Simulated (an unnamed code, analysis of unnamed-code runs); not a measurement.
# Interstitial Mn in Si: charge-transition level against experiment, part 2 of 2

Subject: interstitial Mn in Si. Wanted: its charge-transition level, in one set-up (PBE, 64-site cell, PBE lattice, 420 eV, k: the single point 1/4 1/4 1/4 then 2x2x2 shifted 0.5 0.5 0.5, symmetric start). The model is a cell of 64 host atoms with 1 Mn put in. The level is the Fermi energy at which two charge states have equal formation energy, after a correction for the images of the charge. Another start tests whether the structure found is the lowest.

unnamed code; PBE, 64-site cell, PBE lattice, 420 eV, k: the single point 1/4 1/4 1/4 then 2x2x2 shifted 0.5 0.5 0.5, symmetric start.

So far: The starting structure; Relaxation, charge +1.

## (3) Single point, charge +1

The relaxed structure is kept, and the final numbers are taken at the final level and k-points.

This step: plane-wave PAW DFT, PBE; single point of a defect supercell.

point0/input.yaml

```yaml
crystal:
  lattice:
    - [10.93956648, 0.0, 0.0]
    - [0.0, 10.93956648, 0.0]
    - [0.0, 0.0, 10.93956648]
  atoms:
    - { symbol: Si, position: [0.000169471, 0.000169471, 0.249300545] }
    - { symbol: Si, position: [0.00068214, 0.24933199, 0.00070713] }
[... 20 atom lines left out ...]
    - { symbol: Si, position: [0.376021601, 0.624538475, 0.124538475] }
[... 12 atom lines left out ...]
    - { symbol: Si, position: [0.750079435, 0.251286238, 0.250079435] }
[... 1 atom line left out ...]
    - { symbol: Si, position: [0.624538475, 0.376021601, 0.124538475] }
[... 10 atom lines left out ...]
    - { symbol: Si, position: [0.496321824, 0.496321824, 0.256822605] }
    - { symbol: Si, position: [0.496321824, 0.756822605, -0.003678176] }
    - { symbol: Si, position: [0.756822605, 0.496321824, -0.003678176] }
    - { symbol: Si, position: [0.751434953, 0.751434953, 0.251434953] }
    - { symbol: Si, position: [0.624534082, 0.624534082, 0.378525829] }
    - { symbol: Si, position: [0.624534082, 0.878525829, 0.124534082] }
    - { symbol: Si, position: [0.878525829, 0.624534082, 0.124534082] }
[... 5 atom lines left out ...]
    - { symbol: Si, position: [0.624538475, 0.624538475, 0.876021601] }
[... 3 atom lines left out ...]
    - { symbol: Mn, position: [0.624502736, 0.624502736, 0.124502736], spin: 4.0 }
  host:
    repeats: [2, 2, 2]
    atoms:
      - { symbol: Si, position: [0.0, 0.0, 0.5] }
      - { symbol: Si, position: [0.0, 0.5, 0.0] }
      # ... 6 more atoms of the perfect host
total_charge: 1
basis:
  ecutwfc: 420
  xc_grid: 2
hamiltonian:
  xc: pbe
kpoints:
  mp_grid: { grid: [2, 2, 2], shift: [0.5, 0.5, 0.5] }
magnetization:
  spin_polarized: true
  initial_magnetization: 4
  spin_locking: { lock_magnetization: hard }
scf:
  occupations: { method: fermi_dirac, width: 0.01 }
  max_iter: 120
output:
  forces: true
  charged_corrections:
    epsilon: 12.98
    static_epsilon: 12.98
    defect_position: [0.625, 0.625, 0.125]
  eigenvalues: true
checkpoint:
  read: "../relax0.run"
  write: "../point0.run"
  compress: false
  write_wavefunctions: true
  write_every: 100000
```

Run with:

```console
> dft run input.yaml --threads 2 --pin off --max-ram 4710MiB --backend cpu --events-out ev --progress --plain --runs-dir out
```

Numbers of over 12 decimals in the logs are rounded to 6 here.

The program printed:

```text
[...]
Crystal: 65 atoms, lattice volume = 1309.183 Å³
Basis set: ecut = 420 eV, 25677 PW (Γ), exchange–correlation on 150×150×150 points (8 copies of the dense FFT grid, shifted against one another)
Bands: 202, of which v1, the nominal top of the filled ones, is band 135 counted from 1 (134 counted from 0)
Symmetry: 6 space group operations
[...]
k-points: 2 of 8 (time reversal used)
[...]
Starting moments: Σ|m| = 4 μB on 1 of 65 sites; this step starts from the density that it was given
[...]
SCF iter   9: F=-44595.538859 eV  HF=-44595.538859 eV  |F-HF|=1.56e-8  |Δ(HF+E_count)|=   5.36e-8  Δρ=8.98e-7 (↑5.49e-7 ↓8.98e-7)  dr2=2.81e-8  dr2_m=2.52e-9  M=4.000 μB ∫|m|=4.466 μB  ethr=3.70e-11  ⟨swp⟩=12.5  Hψ=4739  notcnv=0
SCF 1 converged in 9 iterations: F = -44595.538859 eV  dr2 = 2.81e-8
[...]
atom   2  Si     0.03015535     0.01427629     0.01374962
  [... 20 atoms left out ...]
  atom  23  Si    -0.05063826    -0.00934652    -0.00934652
  [... 14 atoms left out ...]
  atom  38  Si    -0.00934652    -0.05063826    -0.00934652
  [... 10 atoms left out ...]
  atom  49  Si     0.04319250     0.04319250     0.00714216
  atom  50  Si     0.04319250     0.00714216     0.04319250
  atom  51  Si     0.00714216     0.04319250     0.04319250
  atom  52  Si     0.15025475     0.15025475     0.15025475
  [... 1 atom left out ...]
  atom  54  Si    -0.06327945    -0.01996715    -0.06327945
  atom  55  Si    -0.01996715    -0.06327945    -0.06327945
  [... 5 atoms left out ...]
  atom  61  Si    -0.00934652    -0.00934652    -0.05063826
  [... 3 atoms left out ...]
  atom  65  Mn    -0.10616119    -0.10616119    -0.10616119
  max |Σ_I F_I| component: 1.51e-5 eV/Å
--- Charged-cell corrections in eV (Makov–Payne, q = +1.000 e, ε = 12.980) ---
[...]
E_corr1          = +0.143864  (monopole, q²α_M/2εL)
[...]
--- Band table (eV) ---
[...]
[... further k-points left out ...]
[key lines of the parts left out:]
SCF converged after 9 iterations
Magnetization: 4.0000 μB (137.0000 up, 133.0000 down)
Free energy (F): -44595.538859 eV
Fermi energy:    6.504191 (↑ 6.517217, ↓ 6.504191) eV
```

The job ended after 2 min (2 threads of Arm Neoverse V2, shared host; peak memory 3.1 GiB).

Reading the cycles: dr2 is the Hartree energy of the density residual (eV), the measure of convergence; HF is the Harris–Foulkes estimate of the energy, which meets the free energy F at convergence.

This step gave:

| Item | Value |
| --- | --- |
| free energy | -44595.5389 eV |
| total moment | 4.000 μB |
| integral of the absolute spin density | 4.470 μB |
| spin contamination | 0.1692 |

The other runs of this kind differ in structure, charge or spin alone:

```
                    run    outcome  energy less the first (eV)  moment (μB)   time
single point, charge +1  converged                      0.0000         4.00  2 min
 single point, charge 0  converged                      6.6044         3.00  4 min
```

## (4) Charge-transition levels

A charged cell feels its images and has its own zero of potential; this step corrects both and places the level between the host's band edges.

This step: place-levels on PBE runs: charge-transition levels with image-charge correction and potential alignment at the atomic sites.

levels.yaml

```yaml
host:
  run: host.point.run
  levels_from: { run: edges.run }
states: [point0.run, point1.run]
geometry_from:
  point0.run: relax0.run
  point1.run: relax1.run
  host.point.run: host.relax.run
```

Run with:

```console
> dft place-levels levels.yaml -- --threads 2 --pin off --max-ram 4710MiB
```

The program printed:

```text
(+1/0) 0.265 eV above the valence edge, 0.331 eV under the conduction edge
  edges by pbe of host.levels_from (edges.run), its mesh sampled to repeats of 27.07 Å (the valence edge +0.289 eV and the conduction edge -0.316 eV from those of the host's own run), gap 0.596 eV; the host is sampled to repeats of 30.94 Å
  the defect's cells are sampled to repeats of 30.94 Å, like sampling
  charge +1: -44595.2201 eV with its correction of +0.319 eV, at epsilon 12.98, aligned at sites: +0.1749 eV, mean over 34 atomic sites at or beyond 5.47 Å from the defect at [0.6250, 0.6250, 0.1250], with +0.000000 for the charge's moments and without [...]
  charge 0: +0.000 eV for its dipole among its images, +0.000 omitted
  states[1] (point1.run): levels filled in part (TS 0.006 eV): its energy is of no whole electron's
  of states[0] (point0.run): how wide its charge is, is not read beside other atoms or cores, and a band state would take no correction. [...]
  of states[1] (point1.run): look_outside_group
```

The job ended after 0.15 s (2 threads).

Numbers from this step:

| Item | Value |
| --- | --- |
| gap | 0.5955 eV |

## (5) Outcome

| Item | Value |
| --- | --- |
| static dielectric constant used | 13.0 |
| band gap of the host | 0.60 eV |
| (plus 1/0) level below the conduction-band bottom | 0.33 eV |
| time of the whole chain | 13 min on 2 threads |

**Reading.** (+1/0) level below the conduction-band bottom: computed 0.33 eV, measured 0.42 eV; 0.09 eV shallower than the measurement. The level is counted in a gap of 0.60 eV, and the correction is screened by a dielectric constant of 13.0 from a linear-response run on the host (PBE). Levels hang on the band edges, which semilocal functionals place too close together.

[Logs are printed without paths, hosts, clocks, repeated set-up lines and the standing remarks that a program may print on its own settings, such as how far it seeks lower states.]

[Hosts, paths, dates, database ids (printed as entryN), source tags and the programs' standing remarks are cut or masked in the printed files.]

[For some hosts the program warned that the k-mesh of the response run may be too coarse for force constants and the static dielectric constant; such warnings are not shown here.]
